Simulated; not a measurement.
**GaP (F-43m): Si_Ga, q = +1**

Aim: the structure, spin and electronic states of Si_Ga in GaP (F-43m) with charge +1. The model is a cell of 54 host atoms with 1 Ga taken out and 1 Si put in.

Main program and level: unnamed code; plane-wave PAW DFT, r2SCAN and HSE06; relaxation and single points of a defect supercell at fixed charge in a uniform background.

## 1. The structure

The cell holds 54 atoms: 26 Ga, 27 P and 1 Si. Its edges and angles: a = 11.565 Å, b = 11.565 Å, c = 11.565 Å, α = 60.0°, β = 60.0°, γ = 60.0°. It derives from GaP (space group F-43m). Nearest the centre at fractional (0.667, 0.333, 0.667): Si47 at 0.00 Å, P24 at 2.36 Å, P40 at 2.36 Å, P28 at 2.36 Å, P22 at 2.36 Å, Ga41 at 3.85 Å, Ga11 at 3.85 Å, Ga5 at 3.85 Å. The cell carries charge +1.

Structure file:

```xyz
54
Lattice="0.0000 8.1774 8.1774 8.1774 0.0000 8.1774 8.1774 8.1774 0.0000" Properties=species:S:1:pos:R:3 pbc="T T T"
Ga    0.0000    0.0000    0.0000
P     4.0887    4.0887    4.0887
Ga    2.7258    2.7258    0.0000
P     6.8145    6.8145    4.0887
Ga    5.4517    5.4517    0.0000
P     9.5404    9.5404    4.0887
Ga    2.7258    0.0000    2.7258
P     6.8145    4.0887    6.8145
Ga    5.4516    2.7258    2.7258
P     9.5403    6.8145    6.8145
Ga    8.1774    5.4517    2.7258
P    12.2662    9.5404    6.8145
Ga    5.4517    0.0000    5.4517
P     9.5404    4.0887    9.5404
Ga    8.1774    2.7258    5.4517
P    12.2662    6.8145    9.5404
Ga   10.9033    5.4517    5.4517
P    14.9920    9.5404    9.5404
Ga    0.0000    2.7258    2.7258
P     4.0887    6.8145    6.8145
Ga    2.7258    5.4516    2.7258
P     6.8145    9.5403    6.8145
Ga    5.4517    8.1774    2.7258
P     9.5404   12.2662    6.8145
Ga    2.7258    2.7258    5.4516
P     6.8145    6.8145    9.5403
Ga    5.4516    5.4516    5.4516
P     9.5403    9.5403    9.5403
Ga    8.1774    8.1774    5.4516
P    12.2662   12.2662    9.5403
Ga    5.4517    2.7258    8.1774
P     9.5404    6.8145   12.2662
Ga    8.1774    5.4516    8.1774
P    12.2662    9.5403   12.2662
Ga   10.9033    8.1774    8.1774
P    14.9920   12.2662   12.2662
Ga    0.0000    5.4517    5.4517
P     4.0887    9.5404    9.5404
Ga    2.7258    8.1774    5.4517
P     6.8145   12.2662    9.5404
Ga    5.4517   10.9033    5.4517
P     9.5404   14.9920    9.5404
Ga    2.7258    5.4517    8.1774
P     6.8145    9.5404   12.2662
Ga    5.4516    8.1774    8.1774
P     9.5403   12.2662   12.2662
Si    8.1774   10.9033    8.1774
P    12.2662   14.9920   12.2662
Ga    5.4517    5.4517   10.9033
P     9.5404    9.5404   14.9920
Ga    8.1774    8.1774   10.9033
P    12.2662   12.2662   14.9920
Ga   10.9033   10.9033   10.9033
P    14.9920   14.9920   14.9920
```

The host's dielectric constants go in as inputs: 10.68 for the electrons alone, 12.72 with the ions, computed on the host (DFPT, PBEsol).

The cell's shortest repeat is 11.6 Å.

## 2. Relaxing the atoms, r2SCAN

Each atom starts 0.05 Å or so off its site in a random direction: a symmetric start keeps its symmetry, and would miss off-centre moves and Jahn–Teller distortions. Forces are taken on a 2×2×2 shifted mesh. The cell holds 1 electron fewer than the neutral one, with a uniform background that keeps it neutral on the whole.

qp1.relax/input.yaml

```yaml
crystal:
  lattice:
    - [0.0, 2.7258125, 2.7258125]
    - [2.7258125, 0.0, 2.7258125]
    - [2.7258125, 2.7258125, 0.0]
  atoms:
    - { symbol: Ga, position: [0.0, 0.0, 0.0] }
    - { symbol: P, position: [0.75, 0.75, 0.75] }
  supercell: [3, 3, 3]
  defects: [{ substitution: { at: 46, symbol: Si } }]
total_charge: 1
basis:
  ecutwfc: 500
  xc_grid: 2
hamiltonian:
  xc: r2scan
  pseudopotentials: { kind: paw, paw: { folder: soft_1 } }
kpoints:
  mp_grid: { grid: [2, 2, 2], shift: [0.5, 0.5, 0.5] }
scf:
  occupations: { method: fixed }
  max_iter: 80
output:
  forces: true
  charged_corrections:
    epsilon: 10.68
    static_epsilon: 12.72
    defect_position: [0.666667, 0.333333, 0.666667]
relax:
  f_tol: 0.02
  max_steps: 60
  random_displacement: { amplitude: 0.05, seed: 1367 }
checkpoint:
  write: "../qp1.relax.run"
  compress: false
  write_wavefunctions: true
  write_every: 100000
```

Command:

```
> dft run input.yaml --threads 32 --pin off --max-ram 84787MiB --backend cuda --events-out ev --progress --plain --runs-dir out --max-vram 78GiB
```

Numbers of over 12 decimals in the logs are rounded to 6 here.

Output:

```text
[... repeated set-up lines and file paths are left out, and long positions are rounded to six places ...]
Engine: dft, aarch64-unknown-linux-gnu
Pseudopotentials: kind: paw
Pseudopotential: Ga, paw, valence charge 13, recommended cutoff 500 eV (meta_gga), soft_1/Ga.paw
Pseudopotential: P, paw, valence charge 5, recommended cutoff 500 eV (meta_gga), soft_1/P.paw
Pseudopotential: Si, paw, valence charge 4, recommended cutoff 500 eV (meta_gga), soft_1/Si.paw
Functional definition: r2SCAN
  parameter k0 = 0.174
  parameter k1 = 0.065
  parameter a1 = 4.9479
  exchange = r2scan_x(k0 = k0, k1 = k1, a1 = a1)
  correlation = r2scan_c
[...]
Crystal: 54 atoms, lattice volume = 1093.658 Å³
Basis set: ecut = 500 eV, 27725 PW (Γ), exchange–correlation on 180×180×180 points (8 copies of the dense FFT grid, shifted against one another)
Bands: 292, of which v1, the nominal top of the filled ones, is band 238 counted from 1 (237 counted from 0)
Symmetry: 1 space group operations
k-points: 4 of 8 (time reversal used)
Non-local potential: Ga, projectors of the file, l = 0: 2, l = 1: 2, l = 2: 3, l = 3: 1
Non-local potential: P, projectors of the file, l = 0: 2, l = 1: 2, l = 2: 1
Non-local potential: Si, projectors of the file, l = 0: 2, l = 1: 2, l = 2: 1
PAW form: soft (Blöchl's): semilocal exchange-correlation on the pseudo side does not see the compensation charge
PAW frozen core: Ga, regenerated for the run's functional (the file was generated under x = pbe(κ = 0.804, μ = 0.219515), c = pbe(β = 0.066725))
PAW frozen core: P, regenerated for the run's functional (the file was generated under x = pbe(κ = 0.804, μ = 0.219515), c = pbe(β = 0.066725))
PAW frozen core: Si, regenerated for the run's functional (the file was generated under x = pbe(κ = 0.804, μ = 0.219515), c = pbe(β = 0.066725))
PAW one-centre angular grid: Ga, 590 points (default); XC on 160 Gauss nodes
PAW one-centre angular grid: P, 302 points (default); XC on 160 Gauss nodes
PAW one-centre angular grid: Si, 302 points (default); XC on 160 Gauss nodes
Initial density: superposition of atomic densities (chi_scale 0.1, normalization cell, long waves kept (reshape's long-wave potential 0.04 eV rms))
Initial wavefunctions: pseudopotential atomic-orbital guess
[...]
Functional: x = r2scan, c = r2scan; τ floored in thin density (d = 2e-4 eV/Å³)
SCF iter   1: F=—  HF=-119719.599300 eV  |Δ(HF+E_count)|=         —  Δρ=5.43e-2  dr2=2.19e1  dr2_τ=4.36e-1  Hψ=3595
preconditioner: auto → Resta (q_TF=auto, 2.375 Å⁻¹)  ε∞=3.8  [insulator: Δε(μ)=2.220 eV  Ē_g=14.703 eV  n_scr=258 (ndim 8)  ℏωp=24.5 eV  f_vac=0.000  ε∞_Penn≈3.8]
SCF iter   2: F=—  HF=-119717.902897 eV  |Δ(HF+E_count)|=    1.70e0  Δρ=2.91e-2  dr2=6.38e0  dr2_τ=3.35e-2  Hψ=1717
[...]
SCF iter   8: F=-119717.964049 eV  HF=-119717.964055 eV  |Δ(HF+E_count)|=   1.92e-5  Δρ=1.80e-5  dr2=3.10e-6  dr2_τ=4.55e-8  Hψ=4251
SCF 1 converged in 8 iterations: F = -119717.964049 eV  dr2 = 3.10e-6
  greatest PAW one-centre occupation: 0.993 electrons in one spin orbital (limit 2), on the Ga atom at site 20 (counted from 0), in its partial waves of l = 2
relax step   1: F+E_penalty+E_count = -119717.96404910 eV  Δ(F+E_penalty+E_count) = +0.000e0 eV  max|allowed force component| = 1.194e0 eV/Å  Δτ_max = 0.0000 Å  (8 SCF iters, dr2 threshold 1.00e-5 eV, accepted)
[... the SCF cycles and remarks between the steps are left out from here to the last step ...]
relax step   2: F+E_penalty+E_count = -119718.85011401 eV  Δ(F+E_penalty+E_count) = -8.861e-1 eV  max|allowed force component| = 3.339e-1 eV/Å  Δτ_max = 0.0939 Å  (6 SCF iters, dr2 threshold 8.92e-5 eV, accepted)
relax step   3: F+E_penalty+E_count = -119718.95334636 eV  Δ(F+E_penalty+E_count) = -1.032e-1 eV  max|allowed force component| = 1.536e-2 eV/Å  Δτ_max = 0.0408 Å  (6 SCF iters, dr2 threshold 6.97e-6 eV, accepted)
[...]
iter 1 solved again at ethr=7.35e-10 eV; its pass at ethr=3.10e-3 eV (dr2=3.50e-6 eV) is discarded
[...]
SCF iter   4: F=-119718.953347 eV  HF=-119718.953347 eV  |Δ(HF+E_count)|=   5.70e-8  Δρ=1.23e-6  dr2=1.48e-8  dr2_τ=2.22e-10  Hψ=4123
SCF 4 converged in 4 iterations: F = -119718.953347 eV  dr2 = 1.48e-8
relax step   4: F+E_penalty+E_count = -119718.95334749 eV  Δ(F+E_penalty+E_count) = -1.135e-6 eV  max|allowed force component| = 1.539e-2 eV/Å  Δτ_max = 0.0000 Å  (4 SCF iters, accepted)
[...]
NSCF: frozen V_eff on 4 k-points
the band table was solved once a step of the walk had ended and its energy, with any forces and stress, was formed, with the checks that follow a solve (5871 applications of the Hamiltonian). They found nothing against the state; [...]
[...]
iter 1 solved again at ethr=3.25e-12 eV; its pass at ethr=3.10e-3 eV (dr2=1.55e-8 eV) is discarded
SCF iter   1: F=—  HF=-119718.953347 eV  |Δ(HF+E_count)|=         —  Δρ=1.23e-6  dr2=1.48e-8  dr2_τ=2.22e-10  Hψ=4196
[...]
SCF iter   2: F=-119718.953347 eV  HF=-119718.953347 eV  |Δ(HF+E_count)|=   4.85e-9  Δρ=6.70e-7  dr2=5.40e-9  dr2_τ=5.27e-11  Hψ=3088
SCF 5 converged in 2 iterations: F = -119718.953347 eV  dr2 = 5.40e-9
[...]
NSCF: frozen V_eff on 4 k-points
the band table was solved once a step of the walk had ended and its energy, with any forces and stress, was formed, with the checks that follow a solve (4235 applications of the Hamiltonian). They found nothing against the state; [...]
SCF converged after 2 iterations
Free energy (F): -119718.953347 eV
Harris-Foulkes:  -119718.953347 eV  (|F-HF|=3.62e-9)
Internal energy: -119718.953347 eV  (E = F + TS)
E sigma→0 (E₀):  -119718.953347 eV
Fermi energy:    6.695543 eV
--- Per-component energies (eV) ---
  E_band       = -1771.902705
  E_kinetic    = 4776.737015
  E_local      = -44350.324978  (includes V_loc(G=0)·N_el)
  E_nonlocal   = -1484.191721
  E_hartree    = 26818.349619
  E_xc         = -3378.802412
  E_vxc        = -3302.258096  (∫ρ·V_xc dr)
  E_paw        = -67984.722298  (= ΣΔE_a)
  E_vpaw       = -11205.985111  (= ΣTr[D̂ρ^β])
  E_aug_tail   = 0.000805  (compensation charges beyond the density's cutoff)
  E_vtau       = 157.420363  (kinetic-family band-sum trace: ∫τ·v_τ [+ j·A + Jᵃ·Aᵃ] dr)
  E_ewald      = -34096.490504
  E_core_change = -19.508872  (= ΣΔE_core)
  E_smearing   = -0.000000  (= −TS)
  E_closure    = 0.000000  (closes the sum)
  E_deformation_potential = 13.414667  (in the stress; not in F)
  Σ components = -119718.953347   (vs F -119718.953347, Δ=0.00e0)
--- Forces (eV/Å), atoms counted from 1 ---
  atom   1  Ga     0.00032457    -0.00716015     0.00578293
  atom   2  P     -0.00172136    -0.00397502     0.00047316
  [... 2 atoms left out ...]
  atom   5  Ga    -0.00013171     0.00068886     0.00150968
  [... 1 atom left out ...]
  [... 48 more lines of this table ...]
  max |Σ_I F_I| component: 5.55e-4 eV/Å
--- Charged-cell corrections in eV (Makov–Payne, q = +1.000 e, ε = 12.720) ---
  F (periodic)     = -119718.953347  (uncorrected; the corrections below are reported, never added to it)
  E_corr1          = +0.158677  (monopole, q²α_M/2εL)
  F Makov-Payne    = -119718.794671  (F + E_corr1; no measured alignment; for a localised charge, not one spread in a band: unchecked)
  no potential alignment in this run, which stands beside a crystal: run the host's input off dft write-host-input, and read the two finished runs by dft place-levels (neither reads a slab, a wire or a sheet, whose cell leaves a vacuum)
--- Band table (eV) ---
  k-point 0: bands = ["-8.2645", "-8.2510", "-8.2505", "-8.2480", "-8.2462", "-8.2454", "-8.2420", "-8.2419", "-8.2415", "-8.2408", [... rest cut ...]
  k-point 1: bands = ["-8.2629", "-8.2560", "-8.2523", "-8.2504", "-8.2464", "-8.2442", "-8.2426", "-8.2420", "-8.2404", "-8.2397", [... rest cut ...]
--- Relaxed structure (4 steps of the walk, 4 accepted, 0 SCFs on fresh bases) ---
  F+E_penalty+E_count = -119718.95334749 eV   max|allowed force component| = 1.539e-2 eV/Å
  atoms:
    - { symbol: Ga, position: [8.698146979196615e-5, -0.001101, 0.000320] }
    - { symbol: P, position: [0.249777, 0.249391, 0.249960] }
    [... 2 atoms left out ...]
    - { symbol: Ga, position: [-0.001571, -0.002590, 0.667950] }
    [... 1 atom left out ...]
  [... 48 more lines of this table ...]
```

The job ended after 9.9 s (1 × NVIDIA GB200 with 32 threads of Arm Neoverse V2, shared host; peak memory 3 GiB; 34 s of CPU time).

Step by step:

```csv
step,energy less that of the first step (eV),largest force component (eV/Å)
1,0.0000,1.1945
2,-0.8861,0.3339
3,-0.9893,0.0154
4,-0.9893,0.0154
```

The atoms that moved most (Å, from the sites as typed, ahead of the random displacement, the mean shift of all atoms taken out):

```csv
atom,dx,dy,dz,length
P28,-0.037,0.038,-0.036,0.064
P40,0.037,-0.037,-0.036,0.064
P24,-0.036,-0.035,0.037,0.062
P22,0.035,0.037,0.036,0.062
Ga53,0.006,0.030,0.005,0.031
Ga11,0.030,0.004,0.005,0.030
Ga9,-0.005,-0.029,0.006,0.030
Ga41,-0.007,0.028,-0.006,0.030
```

The largest force component ends at 0.0154 eV/Å, within the tolerance of 0.02 eV/Å. The energy fell by 0.99 eV, counted from the randomly displaced start.

Neighbours of Si47 at the end:

```csv
atom,distance (Å)
P40,2.297
P28,2.297
P22,2.298
P24,2.298
Ga29,3.860
Ga5,3.861
Ga35,3.861
Ga25,3.861
Ga37,3.861
Ga51,3.862
Ga11,3.862
Ga45,3.862
Ga9,3.863
Ga53,3.864
Ga41,3.864
Ga43,3.864
```

(Continued in part 2 of 2.)

[Logs are printed without paths, hosts, clocks, repeated set-up lines and the standing remarks that a program may print on its own settings, such as how far it seeks lower states.]

[Hosts, paths, dates, database ids (printed as entryN), source tags and the programs' standing remarks are cut or masked in the printed files.]

[A defect's name tells the site on which it was built; relaxed atoms can leave that site.]

[For some hosts the program warned that the k-mesh of the response run may be too coarse for force constants and the static dielectric constant; such warnings are not shown here.]
